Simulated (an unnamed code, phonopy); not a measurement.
## Be2C: optical frequency at Gamma without the LO-TO term, mode 4 against V/V0, fitted and tested on a withheld row

The database entry behind the starting cell differs from later determinations by our own check (0.1 to 0.3 % short, probably kX units), so it need not match the best structure at ambient conditions.

System: Be2C, 2 Be and 1 C in the cell, space group Fm-3m. Cell as run: a = 3.061, b = 3.061, c = 3.061 Å, angles 60.0, 60.0, 60.0°, 3 atoms. From the study “Grüneisen parameters and expansion of Be2C (Fm-3m)”.

Method: DFT PBE, scalar-relativistic, plane waves, PAW (unnamed code). Settings shared by all rows: cutoff 420 eV.

Computed values, one withheld:

| V/V0 | optical frequency at Gamma without the LO-TO term, mode 4 (cm⁻¹) |
| --- | --- |
| 0.97 | 669.96 |
| 0.985 | 651.93 |
| 1 | 634.29 |
| 1.015 | 616.95 |
| 1.03 | 599.89 |
| 1.05 | ? |

Choose a law, fit it, and give the withheld optical frequency at Gamma without the LO-TO term, mode 4 (V/V0 = 1.05).

**Law.** A mode with a constant Grüneisen parameter γ obeys ln ω = const − γ ln V, a straight line in u = ln(V/1.015). In symbols, ln ω = c0 + c1 u, with optical frequency at Gamma without the LO-TO term, mode 4 in cm⁻¹.

**Fit.** Least squares on 5 rows: the means are -0.0151138 for u and 6.45222 for ln ω; the sums about the means are Sxx = 0.00225132 and Sxy = -0.00414234. So c1 = Sxy/Sxx = -1.84 and c0 = 6.45222 − c1 × (-0.0151138) = 6.42441.

| V/V0 | u | ln ω | computed | fit | computed − fit |
| --- | --- | --- | --- | --- | --- |
| 0.97 | -0.045348 | 6.5072 | 669.96 | 670.384 | -0.424 |
| 0.985 | -0.030002 | 6.4799 | 651.93 | 651.719 | 0.211 |
| 1 | -0.014889 | 6.4525 | 634.29 | 633.846 | 0.444 |
| 1.015 | 0 | 6.4248 | 616.95 | 616.717 | 0.233 |
| 1.03 | 0.01467 | 6.3967 | 599.89 | 600.293 | -0.403 |

The slope gives γ = −c1 = 1.84: the frequency falls as the cell expands.

**Prediction.** At V/V0 = 1.05, u = 0.033902, the fit gives ln ω = 6.3620, so the law predicts 579.422 cm⁻¹. The computed value is 577.65 cm⁻¹, 1.772 below the prediction (0.3 % of it). The row lies beyond the fitted rows, so this is an extrapolation.

So the prediction fails: the law follows the fitted rows but not this one.

Wall times in the study that this comes from, which may hold more runs than are used here (unnamed code, PBE, Be2C, 3 atoms, cutoff 420 eV), all on 4 threads of Arm Neoverse V1, shared host:

| run | k-mesh | q-mesh | runs | wall time |
| --- | --- | --- | --- | --- |
| SCF | 8×8×8 | – | 1 | 0.27 s |
| cell relaxation | 12×12×12 | – | 2 | 0.82 to 1.4 s each |
| DFPT phonons | 12×12×12 | 4×4×4 | 6 | 60 to 62 s each |
| SCF | 12×12×12 | – | 5 | 0.4 to 0.94 s each |

[Hosts, paths, dates, database ids (printed as entryN), source tags and the programs' standing remarks are cut or masked in the printed files.]

[A step with changed settings may run another functional than the one named; its input shows which.]
